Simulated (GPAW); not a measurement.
# LiCl: what the settings do to the optical spectrum

How far do the settings move the optical read-outs of LiCl? The cell comes from an older database entry, whose edges can differ from later determinations, mostly by under a per cent.

Calculated with GPAW 26.7.0; DFT, PBE, plane-wave PAW (GPAW data sets), scalar-relativistic, RPA, optical limit.

This is a report of a sequence of runs, with most program output left out.

The database entry behind the starting cell differs from later determinations by our own check (0.1 to 0.3 % short, probably kX units), so it need not match the best structure at ambient conditions.

## 1. Set-up

It takes space group Fm-3m (No. 225, cubic). The conventional cell has a = 5.130 Å, b = 5.130 Å, c = 5.130 Å, α = 90.00°, β = 90.00°, γ = 90.00°. Nearest to Cl lie 6 Li at 2.56 Å. Nearest to Li lie 6 Cl at 2.56 Å. Farther neighbours and most contacts between anions are not listed.

Structure file:

```cif
data_structure
_symmetry_space_group_name_H-M 'Fm-3m'
_symmetry_Int_Tables_number 225
_cell_length_a 5.1295
_cell_length_b 5.1295
_cell_length_c 5.1295
_cell_angle_alpha 90.000
_cell_angle_beta 90.000
_cell_angle_gamma 90.000
_cell_volume 134.97
loop_
_atom_site_label
_atom_site_type_symbol
_atom_site_symmetry_multiplicity
_atom_site_Wyckoff_symbol
_atom_site_fract_x
_atom_site_fract_y
_atom_site_fract_z
_atom_site_occupancy
Cl1 Cl 4 b 0.50000 0.00000 0.00000 1
Li1 Li 4 a 0.00000 0.00000 0.00000 1
```

## 2. Bands for the response

The response needs many more empty bands than the density does.

This step: DFT, PBE, plane-wave PAW (GPAW data sets), scalar-relativistic, bands at fixed density (GPAW 26.7.0).

nscf.py

```python
from ase.dft.bandgap import bandgap
from gpaw import GPAW, FermiDirac

calc = GPAW('gs.gpw').fixed_density(kpts={'size': (12, 12, 12), 'gamma': True}, nbands=37, convergence={'bands': 31},
                                    occupations=FermiDirac(0.001), txt='nscf.txt')
print('gap (eV)', bandgap(calc, output=None)[0])
print('direct gap (eV)', bandgap(calc, direct=True, output=None)[0])
print('top band over the Fermi level (eV)', min(calc.get_eigenvalues(kpt=k)[30] for k in range(len(calc.get_ibz_k_points()))) - calc.get_fermi_level())
calc.write('full.gpw', mode='all')
```

On the command line:

```bash
OMP_NUM_THREADS=1 python nscf.py
```

Elapsed: 41 s, on 1 thread of Arm Neoverse V1, shared host; peak memory 0.18 GiB.

Numbers from this step:

```
gap on the k-mesh      : 6.319 eV
direct gap on the mesh : 6.324 eV
```

## 3. Dielectric function, RPA

Transitions between filled and empty bands, summed over the zone, give the optical response, so mesh, band count and broadening shape it.

The induced potential is part of this response.

This step: DFT, PBE, plane-wave PAW (GPAW data sets), scalar-relativistic, RPA, optical limit (GPAW 26.7.0).

df.py

```python
from gpaw.response.df import DielectricFunction

df = DielectricFunction('full.gpw', frequencies={'type': 'nonlinear', 'domega0': 0.03, 'omega2': 8},
                        ecut=50,
                        eta=0.15,
                        nbands=31,
                        txt='df.txt')
for direction in ['x']:
    df.get_dielectric_function(xc='RPA', direction=direction, filename=f'df_{direction}.csv')
```

On the command line:

```bash
OMP_NUM_THREADS=1 python df.py
```

Wall time 5.3 s (1 thread); peak memory 0.19 GiB.

Numbers from this step:

- electronic dielectric constant ε∞, mean over x, y and z (by symmetry where fewer were run): 2.734
- main peak of Im epsilon, first axis: 8.692 eV

The Im ε, E ∥ x has structure finer than the step of the table below, so its rows give means over 0.25 eV, whole bins alone (the curve runs from 0 to 14.0 eV). Peaks (eV: height): 8.026: 3.80, 8.704: 4.19, 10.955: 3.34, 11.944: 3.26.

Values under the direct gap are tails of Lorentzian lines. Table of Im ε, E ∥ x by photon energy; means over each step:

photon energy (eV), Im ε, E ∥ x and a bar:
```
     0.25       0.00 
     0.50       0.00 
     0.75       0.00 
     1.00       0.01 
     1.25       0.01 
     1.50       0.01 
     1.75       0.01 
     2.00       0.01 
     2.25       0.01 
     2.50       0.02 
     2.75       0.02 
     3.00       0.02 
     3.25       0.02 
     3.50       0.03 
     3.75       0.03 
     4.00       0.03 
     4.25       0.04 
     4.50       0.05 
     4.75       0.05 
     5.00       0.06 
     5.25       0.08 #
     5.50       0.09 #
     5.75       0.12 #
     6.00       0.17 #
     6.25       0.28 ##
     6.50       0.53 ####
     6.75       0.89 #######
     7.00       1.51 ###########
     7.25       2.58 ###################
     7.50       3.35 #########################
     7.75       3.42 #########################
     8.00       3.62 ###########################
     8.25       2.92 ######################
     8.50       3.54 ##########################
     8.75       4.05 ##############################
     9.00       3.93 #############################
     9.25       3.61 ###########################
     9.50       2.78 #####################
     9.75       3.01 ######################
    10.00       3.20 ########################
    10.25       3.03 ######################
    10.50       2.93 ######################
    10.75       3.03 ######################
    11.00       3.20 ########################
    11.25       2.71 ####################
    11.50       2.69 ####################
    11.75       2.92 ######################
    12.00       3.16 #######################
    12.25       3.03 ######################
    12.50       3.15 #######################
    12.75       2.90 #####################
    13.00       2.70 ####################
    13.25       2.74 ####################
    13.50       2.35 #################
    13.75       1.90 ##############
```

## 4. Scissors of 0.4 eV

A scissors shift moves all empty bands up rigidly, as a cheap stand-in for the quasiparticle correction.

df.py: that of step 3 with these lines changed.

```diff
@@ -6,2 +6,3 @@
                         nbands=31,
+                        eshift=0.4,
                         txt='df.txt')
```

On the command line:

```bash
OMP_NUM_THREADS=1 python df.py
```

Wall time 5.3 s (1 thread); peak memory 0.19 GiB.

Read-outs, printed or worked out from the files:

```
electronic dielectric constant ε∞, mean over x, y and z (by symmetry where fewer were run) : 2.674
main peak of Im epsilon, first axis                                                        : 9.094 eV
```

The Im ε has structure finer than the step of the table below, so its rows give means over 0.25 eV, whole bins alone (the curve runs from 0 to 14.0 eV). Peaks (eV: height): base run 8.026: 3.80, 8.704: 4.19, 10.955: 3.34, 11.944: 3.26; scissors of 0.4 eV 8.454: 3.79, 9.088: 4.21, 11.328: 3.34, 12.342: 3.26.

The runs together. Table of Im ε by photon energy; means over each step:

```
photon energy (eV)  base run  scissors of 0.4 eV
              0.25   0.00132             0.00116
              0.50   0.00265             0.00233
              0.75   0.00401             0.00352
              1.00   0.00541             0.00474
              1.25   0.00686             0.00601
              1.50   0.00838             0.00732
              1.75   0.00999             0.00872
              2.00    0.0117              0.0102
              2.25    0.0136              0.0118
              2.50    0.0156              0.0135
              2.75    0.0178              0.0154
              3.00    0.0203              0.0174
              3.25    0.0231              0.0197
              3.50    0.0263              0.0222
              3.75    0.0300              0.0251
              4.00    0.0343              0.0285
              4.25    0.0394              0.0323
              4.50    0.0456              0.0369
              4.75    0.0532              0.0424
              5.00    0.0630              0.0490
              5.25    0.0759              0.0575
              5.50    0.0938              0.0683
              5.75     0.121              0.0828
              6.00     0.168               0.104
              6.25     0.282               0.137
              6.50     0.531               0.203
              6.75     0.892               0.358
              7.00      1.51               0.670
              7.25      2.58                1.09
              7.50      3.35                1.88
              7.75      3.42                3.01
              8.00      3.62                3.43
              8.25      2.92                3.46
              8.50      3.54                3.45
              8.75      4.05                2.95
              9.00      3.93                3.92
              9.25      3.61                3.96
              9.50      2.78                3.95
              9.75      3.01                3.18
             10.00      3.20                2.81
             10.25      3.03                3.11
             10.50      2.93                3.18
             10.75      3.03                2.97
             11.00      3.20                2.92
             11.25      2.71                3.18
             11.50      2.69                3.01
             11.75      2.92                2.65
             12.00      3.16                2.76
             12.25      3.03                3.07
             12.50      3.15                3.08
             12.75      2.90                3.10
             13.00      2.70                3.10
             13.25      2.74                2.79
             13.50      2.35                2.72
             13.75      1.90                2.67
```

ε∞ goes from 2.73 to 2.67 and the main peak goes from 8.69 to 9.09 eV, at about the same cost with the bands' step included (this step alone took 5.3 s, against 5.3 s).

## 5. Scissors of 0.8 eV

df.py: that of step 4 with these lines changed.

```diff
@@ -6,3 +6,3 @@
                         nbands=31,
-                        eshift=0.4,
+                        eshift=0.8,
                         txt='df.txt')
```

On the command line:

```bash
OMP_NUM_THREADS=1 python df.py
```

Elapsed: 5.6 s, on 1 thread; peak memory 0.19 GiB.

Numbers from this step:

```
electronic dielectric constant ε∞, mean over x, y and z (by symmetry where fewer were run) : 2.618
main peak of Im epsilon, first axis                                                        : 9.493 eV
```

The Im ε has structure finer than the step of the table below, so its rows give means over 0.25 eV, whole bins alone (the curve runs from 0 to 14.0 eV). Peaks (eV: height): base run 8.026: 3.80, 8.704: 4.19, 10.955: 3.34, 11.944: 3.26; scissors of 0.8 eV 8.831: 3.80, 9.483: 4.22, 11.710: 3.33, 12.750: 3.27.

The runs together. Table of Im ε by photon energy; means over each step:

```
photon energy (eV)  base run  scissors of 0.8 eV
              0.25   0.00132             0.00103
              0.50   0.00265             0.00206
              0.75   0.00401             0.00311
              1.00   0.00541             0.00419
              1.25   0.00686             0.00530
              1.50   0.00838             0.00645
              1.75   0.00999             0.00766
              2.00    0.0117             0.00894
              2.25    0.0136              0.0103
              2.50    0.0156              0.0118
              2.75    0.0178              0.0133
              3.00    0.0203              0.0151
              3.25    0.0231              0.0169
              3.50    0.0263              0.0190
              3.75    0.0300              0.0214
              4.00    0.0343              0.0240
              4.25    0.0394              0.0271
              4.50    0.0456              0.0306
              4.75    0.0532              0.0347
              5.00    0.0630              0.0395
              5.25    0.0759              0.0455
              5.50    0.0938              0.0527
              5.75     0.121              0.0619
              6.00     0.168              0.0740
              6.25     0.282              0.0908
              6.50     0.531               0.115
              6.75     0.892               0.157
              7.00      1.51               0.252
              7.25      2.58               0.468
              7.50      3.35               0.815
              7.75      3.42                1.36
              8.00      3.62                2.34
              8.25      2.92                3.27
              8.50      3.54                3.43
              8.75      4.05                3.60
              9.00      3.93                3.07
              9.25      3.61                3.31
              9.50      2.78                4.08
              9.75      3.01                3.91
             10.00      3.20                3.78
             10.25      3.03                2.86
             10.50      2.93                2.95
             10.75      3.03                3.18
             11.00      3.20                3.08
             11.25      2.71                2.95
             11.50      2.69                2.97
             11.75      2.92                3.25
             12.00      3.16                2.80
             12.25      3.03                2.68
             12.50      3.15                2.86
             12.75      2.90                3.17
             13.00      2.70                3.04
             13.25      2.74                3.16
             13.50      2.35                2.99
             13.75      1.90                2.74
```

ε∞ goes from 2.73 to 2.62 and the main peak goes from 8.69 to 9.49 eV, at about the same cost with the bands' step included (this step alone took 5.6 s, against 5.3 s).

## 6. Scissors of 1.2 eV

The gap is opened by hand; the transitions move up and the static response falls.

df.py: that of step 5 with these lines changed.

```diff
@@ -6,3 +6,3 @@
                         nbands=31,
-                        eshift=0.8,
+                        eshift=1.2,
                         txt='df.txt')
```

On the command line:

```bash
OMP_NUM_THREADS=1 python df.py
```

Run time: 5.5 s. Hardware: 1 thread; peak memory 0.19 GiB.

Numbers from this step:

* electronic dielectric constant ε∞, mean over x, y and z (by symmetry where fewer were run): 2.566
* main peak of Im epsilon, first axis: 9.893 eV

The Im ε has structure finer than the step of the table below, so its rows give means over 0.5 eV, whole bins alone (the curve runs from 0 to 14.0 eV). Peaks (eV: height): base run 8.03: 3.80, 8.70: 4.19, 10.95: 3.34, 11.94: 3.26; scissors of 1.2 eV 9.22: 3.80, 9.89: 4.21, 12.18: 3.32, 13.17: 3.27.

The runs together. The Im ε by photon energy; means over each step:

```
photon energy (eV)  base run  scissors of 1.2 eV
               0.5   0.00265             0.00183
               1.0   0.00541             0.00372
               1.5   0.00839             0.00572
               2.0    0.0117             0.00790
               2.5    0.0156              0.0103
               3.0    0.0204              0.0132
               3.5    0.0264              0.0165
               4.0    0.0344              0.0206
               4.5    0.0458              0.0258
               5.0    0.0634              0.0328
               5.5    0.0949              0.0424
               6.0     0.177              0.0569
               6.5     0.542              0.0812
               7.0      1.57               0.133
               7.5      3.26               0.339
               8.0      3.42                1.03
               8.5      3.50                2.72
               9.0      3.93                3.50
               9.5      2.96                3.18
              10.0      3.14                4.00
              10.5      2.94                3.39
              11.0      3.08                3.04
              11.5      2.71                3.03
              12.0      3.08                3.10
              12.5      3.09                2.76
              13.0      2.73                3.00
              13.5      2.35                3.10
```

ε∞ goes from 2.73 to 2.57 and the main peak goes from 8.69 to 9.89 eV, at about the same cost with the bands' step included (this step alone took 5.5 s, against 5.3 s).

## 7. Scissors of 1.6 eV

df.py: that of step 6 with these lines changed.

```diff
@@ -6,3 +6,3 @@
                         nbands=31,
-                        eshift=1.2,
+                        eshift=1.6,
                         txt='df.txt')
```

On the command line:

```bash
OMP_NUM_THREADS=1 python df.py
```

Elapsed: 5.4 s, on 1 thread; peak memory 0.19 GiB.

This step gave:

```
electronic dielectric constant ε∞, mean over x, y and z (by symmetry where fewer were run) : 2.517
main peak of Im epsilon, first axis                                                        : 10.29 eV
```

(Part 1 of 2 ends here.)

[Machine, clock and banner lines and Python warnings are left out of the logs.]

[Logs are printed without paths, hosts, clocks, repeated set-up lines and the standing remarks that a program may print on its own settings, such as how far it seeks lower states.]

[Hosts, paths, dates, database ids (printed as entryN), source tags and the programs' standing remarks are cut or masked in the printed files.]
